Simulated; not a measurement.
# The substitutional impurity Mo_Ru in RuS2 (Pa-3) at charge 0

Wanted: the geometry of Mo_Ru at charge 0 in RuS2 (Pa-3), and the states that it brings. We take a cell of 24 host atoms with 1 Ru taken out and 1 Mo put in.

Program: an electronic-structure code. Level of theory: plane-wave PAW DFT, PBEsol; relaxation and single points of a defect supercell. Results are calculated unless marked as measured.

**1. Starting point**

The cell holds 24 atoms: 7 Ru, 1 Mo and 16 S. Its edges and angles: a = 7.892 Å, b = 7.892 Å, c = 7.892 Å, α = 60.0°, β = 60.0°, γ = 60.0°. It derives from RuS2 (space group Pa-3). Nearest the centre at fractional (0.500, 0.500, 0.500): Mo8 at 0.00 Å, S14 at 2.34 Å, S12 at 2.34 Å, S19 at 2.34 Å, S9 at 2.34 Å, S24 at 2.34 Å, S21 at 2.34 Å, S10 at 3.54 Å.

The host's dielectric constants go in as inputs: 16.58 for the electrons alone, 20.97 with the ions, computed on the host (DFPT, PBEsol).

The cell's shortest repeat is 7.9 Å.

The total moment is held at 2 μB.

**2. Relaxation, PBEsol**

The atoms start from small random displacements, which break the site symmetry. Forces are taken on a 2×2×2 shifted mesh. The moment is locked at 2 μB to get this spin state; other moments, where tried, are runs of their own.

q0_M2.relax/input.yaml

```yaml
crystal:
  lattice:
    - [0.0, 5.58082813, 5.58082813]
    - [5.58082813, 0.0, 5.58082813]
    - [5.58082813, 5.58082813, 0.0]
  atoms:
    - { symbol: Ru, position: [0.0, 0.5, 0.5] }
    - { symbol: Ru, position: [0.5, 0.0, 0.0] }
    - { symbol: Ru, position: [0.0, 0.0, 0.5] }
    - { symbol: Ru, position: [0.5, 0.5, 0.0] }
    - { symbol: Ru, position: [0.0, 0.5, 0.0] }
    - { symbol: Ru, position: [0.5, 0.0, 0.5] }
    - { symbol: Ru, position: [0.0, 0.0, 0.0] }
    - { symbol: Mo, position: [0.5, 0.5, 0.5], spin: 2.0 }
    - { symbol: S, position: [0.30686084, 0.57941747, 0.80686084] }
    - { symbol: S, position: [0.80686084, 0.07941747, 0.30686084] }
    - { symbol: S, position: [0.07941747, 0.30686084, 0.80686084] }
    - { symbol: S, position: [0.57941747, 0.80686084, 0.30686084] }
    - { symbol: S, position: [0.30686084, 0.80686084, 0.07941747] }
    - { symbol: S, position: [0.80686084, 0.30686084, 0.57941747] }
    - { symbol: S, position: [0.30686084, 0.30686084, 0.30686084] }
    - { symbol: S, position: [0.80686084, 0.80686084, 0.80686084] }
    - { symbol: S, position: [0.19313916, 0.19313916, 0.19313916] }
    - { symbol: S, position: [0.69313916, 0.69313916, 0.69313916] }
    - { symbol: S, position: [0.19313916, 0.69313916, 0.42058253] }
    - { symbol: S, position: [0.69313916, 0.19313916, 0.92058253] }
    - { symbol: S, position: [0.42058253, 0.19313916, 0.69313916] }
    - { symbol: S, position: [0.92058253, 0.69313916, 0.19313916] }
    - { symbol: S, position: [0.19313916, 0.92058253, 0.69313916] }
    - { symbol: S, position: [0.69313916, 0.42058253, 0.19313916] }
  host:
    repeats: [1, 1, 1]
    atoms:
      - { symbol: Ru, position: [0.0, 0.5, 0.5] }
      - { symbol: Ru, position: [0.5, 0.0, 0.0] }
      # ... 22 more atoms of the perfect host
basis:
  ecutwfc: 420
  xc_grid: 2
hamiltonian:
  xc: pbesol
  pseudopotentials: { kind: paw, paw: { folder: soft_1 }, xc_functional: pbe }
kpoints:
  mp_grid: { grid: [2, 2, 2], shift: [0.5, 0.5, 0.5] }
magnetization:
  spin_polarized: true
  initial_magnetization: 2
  spin_locking: { lock_magnetization: hard }
scf:
  occupations: { method: fixed }
  max_iter: 100
output:
  forces: true
  charged_corrections:
    epsilon: 16.58
    static_epsilon: 20.97
    defect_position: [0.5, 0.5, 0.5]
relax:
  f_tol: 0.02
  max_steps: 80
  random_displacement: { seed: 1285 }
checkpoint:
  write: "../q0_M2.relax.run"
  compress: false
  write_wavefunctions: true
  write_every: 100000
```

On the command line:

```console
dft run input.yaml --threads 4 --pin off --max-ram 15073MiB --backend cpu --events-out ev --progress --plain --runs-dir out
```

Numbers of over 12 decimals in the logs are rounded to 6 here.

Output:

```text
[... repeated set-up lines and file paths are left out, and long positions are rounded to six places ...]
Engine: dft, aarch64-unknown-linux-gnu
Pseudopotentials: kind: paw
Pseudopotential: Ru, paw, valence charge 16, recommended cutoff 420 eV (normal), soft_1/Ru.paw
Pseudopotential: Mo, paw, valence charge 14, recommended cutoff 420 eV (normal), soft_1/Mo.paw
Pseudopotential: S, paw, valence charge 6, recommended cutoff 420 eV (normal), soft_1/S.paw
Functional definition: PBEsol
  exchange = pbesol_x
  correlation = pbesol_c
Crystal: 24 atoms, lattice volume = 347.637 Å³
Basis set: ecut = 420 eV, 6855 PW (Γ), exchange–correlation on 108×108×108 points (8 copies of the dense FFT grid, shifted against one another)
Bands: 136, of which v1, the nominal top of the filled ones, is band 111 counted from 1 (110 counted from 0)
Symmetry: 1 space group operations
k-points: 4 of 8 (time reversal used)
Non-local potential: Ru, projectors of the file, l = 0: 3, l = 1: 2, l = 2: 2, l = 3: 1
Non-local potential: Mo, projectors of the file, l = 0: 3, l = 1: 2, l = 2: 2, l = 3: 1
Non-local potential: S, projectors of the file, l = 0: 2, l = 1: 2, l = 2: 1
PAW form: soft (Blöchl's): semilocal exchange-correlation on the pseudo side does not see the compensation charge
PAW frozen core: Ru, regenerated for the run's functional, and the local potential with it (the file was generated under x = pbe(κ = 0.804, μ = 0.219515), c = pbe(β = 0.066725))
PAW frozen core: Mo, regenerated for the run's functional, and the local potential with it (the file was generated under x = pbe(κ = 0.804, μ = 0.219515), c = pbe(β = 0.066725))
PAW frozen core: S, regenerated for the run's functional, and the local potential with it (the file was generated under x = pbe(κ = 0.804, μ = 0.219515), c = pbe(β = 0.066725))
PAW one-centre angular grid: Ru, 590 points (default); XC on 64 Gauss nodes
PAW one-centre angular grid: Mo, 590 points (default); XC on 64 Gauss nodes
PAW one-centre angular grid: S, 110 points (default); XC on 64 Gauss nodes
Initial density: superposition of atomic densities (chi_scale 0.1, normalization cell)
Starting moments: Σ|m| = 2 μB on 1 of 24 sites
Initial wavefunctions: pseudopotential atomic-orbital guess
Functional: x = pbesol(κ = 0.804, μ = 0.123457), c = pbesol(β = 0.046)
SCF iter   1: F=—  HF=-59790.168926 eV  |F-HF|=—  |Δ(HF+E_count)|=         —  Δρ=4.65e-2 (↑4.65e-2 ↓4.45e-2)  dr2=2.10e1  dr2_m=6.93e-1  M=2.000 μB ∫|m|=2.078 μB  β_m=0.30  ethr=3.10e-3  ⟨swp⟩=5.2  Hψ=4175  notcnv=0  defer=136
preconditioner: auto → Resta (q_TF=auto, 2.532 Å⁻¹)  ε∞=9.3  [insulator: Δε(μ)=0.063 eV  Ē_g=8.710 eV  n_scr=112 (ndim 8)  ℏωp=25.0 eV  f_vac=0.000  ε∞_Penn≈9.3]
spin=Collinear: Resta preconditioning applied to the charge; magnetization (m = ρ↑ − ρ↓) channel mixes plain (no charge-response kernel on spin).
SCF iter   2: F=—  HF=-59786.855679 eV  |F-HF|=—  |Δ(HF+E_count)|=    3.31e0  Δρ=2.77e-2 (↑2.77e-2 ↓2.60e-2)  dr2=3.91e0  dr2_m=3.36e-1  M=2.000 μB ∫|m|=2.070 μB  β_m=0.40  ethr=3.10e-3  ⟨swp⟩=3.8  Hψ=2072  notcnv=0  defer=177
SCF iter   3: F=—  HF=-59786.140151 eV  |F-HF|=—  |Δ(HF+E_count)|=   7.16e-1  Δρ=1.41e-2 (↑1.35e-2 ↓1.41e-2)  dr2=1.07e0  dr2_m=8.66e-2  M=2.000 μB ∫|m|=2.081 μB  β_m=0.59  ethr=1.76e-3  ⟨swp⟩=2.9  Hψ=1423  notcnv=0  defer=183
SCF iter   4: F=—  HF=-59785.964866 eV  |F-HF|=—  |Δ(HF+E_count)|=   1.75e-1  Δρ=4.82e-3 (↑4.82e-3 ↓4.19e-3)  dr2=5.37e-1  dr2_m=4.95e-3  M=2.000 μB ∫|m|=2.079 μB  β_m=0.51  ethr=4.84e-4  ⟨swp⟩=2.9  Hψ=1959  notcnv=0  defer=184
SCF iter   5: F=—  HF=-59785.911102 eV  |F-HF|=—  |Δ(HF+E_count)|=   5.38e-2  Δρ=1.26e-3 (↑1.17e-3 ↓1.26e-3)  dr2=2.33e-2  dr2_m=2.11e-4  M=2.000 μB ∫|m|=2.088 μB  β_m=0.55  ethr=2.42e-4  ⟨swp⟩=2.5  Hψ=1304  notcnv=0  defer=184
SCF iter   6: F=—  HF=-59785.909848 eV  |F-HF|=—  |Δ(HF+E_count)|=   1.25e-3  Δρ=7.68e-4 (↑6.93e-4 ↓7.68e-4)  dr2=7.06e-3  dr2_m=1.29e-4  M=2.000 μB ∫|m|=2.087 μB  β_m=0.69  ethr=1.05e-5  ⟨swp⟩=2.6  Hψ=1567  notcnv=0  defer=184
SCF iter   7: F=—  HF=-59785.910037 eV  |F-HF|=—  |Δ(HF+E_count)|=   1.89e-4  Δρ=3.15e-4 (↑3.06e-4 ↓3.15e-4)  dr2=1.27e-3  dr2_m=1.32e-5  M=2.000 μB ∫|m|=2.087 μB  β_m=0.74  ethr=3.18e-6  ⟨swp⟩=1.0  Hψ=1088  notcnv=0  defer=184
SCF iter   8: F=—  HF=-59785.910182 eV  |F-HF|=—  |Δ(HF+E_count)|=   1.45e-4  Δρ=1.20e-4 (↑9.66e-5 ↓1.20e-4)  dr2=2.00e-4  dr2_m=4.37e-6  M=2.000 μB ∫|m|=2.087 μB  β_m=0.68  ethr=5.73e-7  ⟨swp⟩=2.0  Hψ=1555  notcnv=0  defer=184
SCF iter   9: F=—  HF=-59785.910184 eV  |F-HF|=—  |Δ(HF+E_count)|=   2.05e-6  Δρ=6.35e-5 (↑3.82e-5 ↓6.35e-5)  dr2=4.09e-5  dr2_m=2.26e-6  M=2.000 μB ∫|m|=2.087 μB  β_m=0.78  ethr=9.01e-8  ⟨swp⟩=2.0  Hψ=1361  notcnv=0  defer=184
SCF iter  10: F=—  HF=-59785.910185 eV  |F-HF|=—  |Δ(HF+E_count)|=   8.99e-7  Δρ=3.79e-5 (↑1.57e-5 ↓3.79e-5)  dr2=8.70e-6  dr2_m=1.18e-6  M=2.000 μB ∫|m|=2.087 μB  β_m=0.89  ethr=4.50e-9  ⟨swp⟩=4.0  Hψ=3409  notcnv=0
SCF iter  11: F=—  HF=-59785.910187 eV  |F-HF|=—  |Δ(HF+E_count)|=   1.76e-6  Δρ=2.59e-5 (↑1.51e-5 ↓2.59e-5)  dr2=7.15e-6  dr2_m=4.01e-7  M=2.000 μB ∫|m|=2.087 μB  β_m=0.85  ethr=3.92e-9  ⟨swp⟩=4.0  Hψ=3174  notcnv=0
SCF iter  12: F=-59785.910184 eV  HF=-59785.910187 eV  |F-HF|=2.89e-6  |Δ(HF+E_count)|=   1.02e-7  Δρ=1.48e-5 (↑1.05e-5 ↓1.48e-5)  dr2=3.34e-6  dr2_m=1.09e-7  M=2.000 μB ∫|m|=2.087 μB  ethr=3.22e-9  ⟨swp⟩=4.0  Hψ=3062  notcnv=0
SCF 1 converged in 12 iterations: F = -59785.910184 eV  dr2 = 3.34e-6
  greatest PAW one-centre occupation: 1.000 electrons in one spin orbital (limit 2), on the Ru atom at site 0 (counted from 0), in its partial waves of l = 0
relax step   1: F+E_penalty+E_count = -59785.91018368 eV  Δ(F+E_penalty+E_count) = +0.000e0 eV  max|allowed force component| = 1.851e0 eV/Å  Δτ_max = 0.0000 Å  (12 SCF iters, dr2 threshold 1.00e-5 eV, accepted)
[... the SCF cycles and remarks between the steps are left out from here to the last step ...]
relax step   2: F+E_penalty+E_count = -59786.48239539 eV  Δ(F+E_penalty+E_count) = -5.722e-1 eV  max|allowed force component| = 1.220e0 eV/Å  Δτ_max = 0.1483 Å  (11 SCF iters, dr2 threshold 1.00e-4 eV, accepted)
relax step   3: F+E_penalty+E_count = -59786.39769126 eV  Δ(F+E_penalty+E_count) = +8.470e-2 eV  max|allowed force component| = 1.719e0 eV/Å  Δτ_max = 0.1494 Å  (7 SCF iters, dr2 threshold 9.31e-5 eV, rejected (line search))
relax step   4: F+E_penalty+E_count = -59786.75009154 eV  Δ(F+E_penalty+E_count) = -2.677e-1 eV  max|allowed force component| = 1.331e-1 eV/Å  Δτ_max = 0.0729 Å  (11 SCF iters, accepted)
[...]
relax step   8: F+E_penalty+E_count = -59786.76050275 eV  Δ(F+E_penalty+E_count) = -2.107e-4 eV  max|allowed force component| = 2.337e-2 eV/Å  Δτ_max = 0.0029 Å  (8 SCF iters, accepted)
SCF iter   1: F=—  HF=-59786.760723 eV  |F-HF|=—  |Δ(HF+E_count)|=         —  Δρ=4.64e-4 (↑1.07e-4 ↓4.64e-4)  dr2=5.50e-4  dr2_m=1.76e-4  M=2.000 μB ∫|m|=2.146 μB  β_m=0.30  ethr=2.25e-6  ⟨swp⟩=4.9  Hψ=2029  notcnv=0  defer=184
SCF iter   2: F=—  HF=-59786.760750 eV  |F-HF|=—  |Δ(HF+E_count)|=   2.69e-5  Δρ=3.61e-4 (↑8.18e-5 ↓3.61e-4)  dr2=3.21e-4  dr2_m=1.14e-4  M=2.000 μB ∫|m|=2.146 μB  β_m=0.65  ethr=2.48e-7  ⟨swp⟩=1.9  Hψ=1530  notcnv=0  defer=165
SCF iter   3: F=—  HF=-59786.760838 eV  |F-HF|=—  |Δ(HF+E_count)|=   8.80e-5  Δρ=1.44e-4 (↑6.83e-5 ↓1.44e-4)  dr2=1.66e-4  dr2_m=1.67e-5  M=2.000 μB ∫|m|=2.146 μB  β_m=0.58  ethr=1.45e-7  ⟨swp⟩=2.5  Hψ=1778  notcnv=0  defer=147
SCF iter   4: F=—  HF=-59786.760833 eV  |F-HF|=—  |Δ(HF+E_count)|=   5.26e-6  Δρ=7.48e-5 (↑3.23e-5 ↓7.48e-5)  dr2=1.67e-5  dr2_m=6.15e-6  M=2.000 μB ∫|m|=2.146 μB  β_m=0.79  ethr=7.46e-8  ⟨swp⟩=2.0  Hψ=1550  notcnv=0  defer=147
SCF iter   5: F=—  HF=-59786.760667 eV  |F-HF|=—  |Δ(HF+E_count)|=   1.66e-4  Δρ=2.15e-5 (↑1.35e-5 ↓2.15e-5)  dr2=3.61e-6  dr2_m=2.76e-7  M=2.000 μB ∫|m|=2.146 μB  β_m=0.89  ethr=7.51e-9  ⟨swp⟩=3.0  Hψ=2105  notcnv=0  defer=147
SCF iter   6: F=—  HF=-59786.760667 eV  |F-HF|=—  |Δ(HF+E_count)|=   2.36e-7  Δρ=1.55e-5 (↑1.09e-5 ↓1.55e-5)  dr2=3.38e-6  dr2_m=9.67e-8  M=2.000 μB ∫|m|=2.146 μB  β_m=0.74  ethr=1.63e-9  ⟨swp⟩=2.6  Hψ=1782  notcnv=0  defer=147
SCF iter   7: F=—  HF=-59786.760666 eV  |F-HF|=—  |Δ(HF+E_count)|=   3.15e-7  Δρ=6.98e-6 (↑3.75e-6 ↓6.98e-6)  dr2=3.42e-7  dr2_m=3.95e-8  M=2.000 μB ∫|m|=2.146 μB  β_m=0.76  ethr=1.52e-9  ⟨swp⟩=2.0  Hψ=1394  notcnv=0  defer=147
iter 8 did not close the SCF: its close was put off for a magnetic moment that had not settled (scf_convergence_deferred on its scf_iter line)
SCF iter   8: F=-59786.760666 eV  HF=-59786.760666 eV  |F-HF|=5.56e-8  |Δ(HF+E_count)|=   4.24e-8  Δρ=2.23e-6 (↑1.61e-6 ↓2.23e-6)  dr2=6.88e-8  dr2_m=2.16e-9  M=2.000 μB ∫|m|=2.146 μB  β_m=0.67  ethr=4.50e-11  ⟨swp⟩=4.6  Hψ=3445  notcnv=0
SCF iter   9: F=-59786.760666 eV  HF=-59786.760666 eV  |F-HF|=1.98e-9  |Δ(HF+E_count)|=   4.47e-9  Δρ=7.65e-7 (↑5.91e-7 ↓7.65e-7)  dr2=5.19e-9  dr2_m=3.73e-10  M=2.000 μB ∫|m|=2.146 μB  ethr=3.10e-11  ⟨swp⟩=2.0  Hψ=3444  notcnv=0
SCF 9 converged in 9 iterations: F = -59786.760666 eV  dr2 = 5.19e-9
relax step   9: F+E_penalty+E_count = -59786.76066649 eV  Δ(F+E_penalty+E_count) = -1.637e-4 eV  max|allowed force component| = 1.551e-2 eV/Å  Δτ_max = 0.0037 Å  (9 SCF iters, accepted)
NSCF: frozen V_eff on 4 k-points
the band table was solved once a step of the walk had ended and its energy, with any forces and stress, was formed, with the checks that follow a solve (5336 applications of the Hamiltonian). They found nothing against the state; [...]
SCF converged after 9 iterations
Stability checked in part: among states of this total moment the steps that led to this state did not find it unstable. No probe was made; neither looks for a lower state of another moment (fixed_total_moment; see scf.lower_state_search)
Magnetization: 2.0000 μB (112.0000 up, 110.0000 down)
Absolute magnetization: 2.1454 μB (∫|ρ↑−ρ↓|, with the PAW one-centre terms)
Spin contamination: 0.0157 ħ² per cell (⟨S²⟩ above its minimum at these occupations)
Per-site moments (μB) at R_I (Å): [(0.036240, 0.958440), (0.034397, 0.951492), (0.034045, 0.951260), [... 21 left out ...]
Free energy (F): -59786.760666 eV
Harris-Foulkes:  -59786.760666 eV  (|F-HF|=1.98e-9)
Internal energy: -59786.760666 eV  (E = F + TS)
E sigma→0 (E₀):  -59786.760666 eV
Fermi energy:    14.032282 (↑ 13.882984, ↓ 14.032282) eV
--- Per-component energies (eV) ---
  E_band       = -897.348998
  E_kinetic    = 5397.043837
  E_local      = -15550.918518  (includes V_loc(G=0)·N_el)
  E_nonlocal   = 3612.076279
  E_hartree    = 5527.434200
  E_xc         = -2789.045472
  E_vxc        = -3072.432254  (∫ρ·V_xc dr)
  E_paw        = -36720.106949  (= ΣΔE_a)
  E_vpaw       = -2337.988952  (= ΣTr[D̂ρ^β])
  E_aug_tail   = 0.004365  (compensation charges beyond the density's cutoff)
  E_ewald      = -19266.221977
  E_core_change = 2.973567  (= ΣΔE_core)
  E_smearing   = -0.000000  (= −TS)
  E_closure    = 0.000000  (closes the sum)
  Σ components = -59786.760666   (vs F -59786.760666, Δ=0.00e0)
--- Forces (eV/Å), atoms counted from 1 ---
  atom   1  Ru     0.00038570     0.00202954     0.00116290
  atom   2  Ru     0.00091744    -0.00127729    -0.00296077
  atom   3  Ru    -0.00118886    -0.00071292     0.00472059
  atom   4  Ru     0.00070231    -0.00432486     0.00151152
  atom   5  Ru     0.00256726    -0.00047087     0.00365107
  atom   6  Ru     0.00040270     0.00049210     0.00539477
  atom   7  Ru     0.00410819    -0.00315585     0.00020981
  atom   8  Mo     0.00064741     0.00111366    -0.00200475
  atom   9  S      0.01550629    -0.00173518    -0.00578741
  atom  10  S      0.00166251    -0.00579951     0.00064438
  atom  11  S     -0.00418909     0.00183023    -0.00636768
  atom  12  S     -0.00884737     0.00236503    -0.01131986
  atom  13  S      0.00011408     0.00641226     0.00442265
  atom  14  S     -0.00076827     0.00303545     0.00437137
  atom  15  S      0.00047661     0.00143695    -0.00008040
  atom  16  S     -0.00061880    -0.00005288    -0.00107091
  atom  17  S     -0.00096813     0.00224935    -0.00051083
  atom  18  S     -0.00072120     0.00103421    -0.00014248
  atom  19  S      0.00134152    -0.00711244    -0.01026607
  atom  20  S     -0.00411508    -0.00071569    -0.00447854
  atom  21  S      0.01056210    -0.00187542     0.01081498
  atom  22  S      0.00001569    -0.00137820     0.00220767
  atom  23  S     -0.00334973     0.00400330    -0.00089087
  atom  24  S     -0.01464243     0.00260350     0.00676312
  max |Σ_I F_I| component: 5.73e-6 eV/Å
--- Band table (eV; the first three rows and the last of 8) ---
  k-point 0 ↑: bands = ["-58.2156", "-58.2041", "-58.2019", "-58.1939", [... 128 left out ...] "18.3154", "18.3528", "18.5382", "18.6179"]
  k-point 1 ↑: bands = ["-58.2156", "-58.2041", "-58.2019", "-58.1939", [... 128 left out ...] "17.7969", "17.9062", "18.1144", "18.3301"]
  [... further k-points left out ...]
--- Relaxed structure (9 steps of the walk, 7 accepted, 0 SCFs on fresh bases) ---
  F+E_penalty+E_count = -59786.76066649 eV   max|allowed force component| = 1.551e-2 eV/Å
  atoms:
    - { symbol: Ru, position: [-0.001823, 0.500399, 0.500919] }
    - { symbol: Ru, position: [0.498199, 0.000409, 0.000897] }
    - { symbol: Ru, position: [-0.001840, 0.000345, 0.500978] }
    - { symbol: Ru, position: [0.498180, 0.500340, 0.000963] }
    - { symbol: Ru, position: [-0.001843, 0.500344, 0.000950] }
    - { symbol: Ru, position: [0.498131, 0.000344, 0.500958] }
    - { symbol: Ru, position: [-0.001788, 0.000350, 0.000930] }
    - { symbol: Mo, position: [0.498246, 0.500387, 0.500893] }
    - { symbol: S, position: [0.302965, 0.579664, 0.812337] }
    - { symbol: S, position: [0.806922, 0.078203, 0.307188] }
    - { symbol: S, position: [0.076280, 0.307246, 0.809089] }
    - { symbol: S, position: [0.578833, 0.816475, 0.302708] }
    - { symbol: S, position: [0.304526, 0.808113, 0.078410] }
    - { symbol: S, position: [0.811604, 0.301118, 0.583459] }
    - { symbol: S, position: [0.305391, 0.307800, 0.308116] }
    - { symbol: S, position: [0.805181, 0.807069, 0.807908] }
    - { symbol: S, position: [0.191132, 0.193705, 0.193964] }
    - { symbol: S, position: [0.690914, 0.692956, 0.693759] }
    - { symbol: S, position: [0.184863, 0.699645, 0.418387] }
    - { symbol: S, position: [0.691806, 0.192707, 0.923434] }
    - { symbol: S, position: [0.417539, 0.184317, 0.699080] }
    - { symbol: S, position: [0.920086, 0.693569, 0.192757] }
    - { symbol: S, position: [0.189414, 0.922493, 0.694739] }
    - { symbol: S, position: [0.693367, 0.421022, 0.189549] }
```

It took 2.9 min on 4 threads of Arm Neoverse V1, shared host; peak memory 1.4 GiB; 11 min of CPU time.

The steps of the relaxation:

```tsv
step	energy less that of the first step (eV)	largest force component (eV/Å)
1	0.0000	1.8509
2	-0.5722	1.2204
3	-0.4875	1.7190
4	-0.8399	0.1331
5	-0.8484	0.0827
6	-0.8458	0.1900
7	-0.8501	0.0280
8	-0.8503	0.0234
9	-0.8505	0.0155
```

Relaxation steps 3, 6 were tried and not accepted.

The atoms that moved most (Å, from the sites as typed, ahead of the random displacement, the mean shift of all atoms taken out):

```tsv
atom	dx	dy	dz	length
S12	0.023	-0.021	0.058	0.066
S21	-0.023	0.021	-0.058	0.066
S14	-0.017	0.054	0.002	0.057
S19	0.017	-0.053	-0.002	0.056
S24	-0.025	-0.014	0.012	0.031
S9	0.025	0.014	-0.012	0.031
S13	-0.006	-0.014	0.002	0.015
S20	0.006	0.013	-0.002	0.015
```

The relaxed structure:

```xyz
24
Lattice="0.0000 5.5808 5.5808 5.5808 0.0000 5.5808 5.5808 5.5808 0.0000" Properties=species:S:1:pos:R:3 pbc="T T T"
Ru    5.5882    2.7854    2.7825
Ru    0.0073    2.7854    2.7826
Ru    2.7978    2.7856   -0.0083
Ru    2.7977    2.7856    5.5726
Ru    2.7976   -0.0050    2.7820
Ru    2.7977    5.5757    2.7819
Ru    0.0071   -0.0048   -0.0080
Mo    5.5880    5.5760    5.5732
S     7.7685    6.2243    4.9258
S     2.1508    6.2177    4.9397
S     6.2301    4.9411    2.1404
S     6.2460    4.9197    7.7870
S     4.9475    2.1371    6.2094
S     4.9367    7.7856    6.2099
S     3.4373    3.4239    3.4221
S     9.0129    9.0024    8.9977
S     2.1635    2.1492    2.1477
S     7.7390    7.7276    7.7231
S     6.2395    3.3666    4.9363
S     6.2290    9.0144    4.9363
S     4.9301    6.2317    3.3589
S     4.9464    6.2106    9.0055
S     9.0255    4.9343    6.2054
S     3.4075    4.9274    6.2192
```

The largest force component ends at 0.0155 eV/Å, within the tolerance of 0.02 eV/Å. The energy fell by 0.85 eV, counted from the randomly displaced start.

Neighbours of Mo8 at the end:

```tsv
atom	distance (Å)
S24	2.365
S9	2.365
S19	2.390
S14	2.390
S12	2.401
S21	2.401
S22	3.549
S11	3.550
S10	3.553
S23	3.554
S20	3.555
S13	3.555
```

(Part 1 of 2 ends here.)

[Logs are printed without paths, hosts, clocks, repeated set-up lines and the standing remarks that a program may print on its own settings, such as how far it seeks lower states.]

[Hosts, paths, dates, database ids (printed as entryN), source tags and the programs' standing remarks are cut or masked in the printed files.]

[A defect's name tells the site on which it was built; relaxed atoms can leave that site.]

[For some hosts the program warned that the k-mesh of the response run may be too coarse for force constants and the static dielectric constant; such warnings are not shown here.]
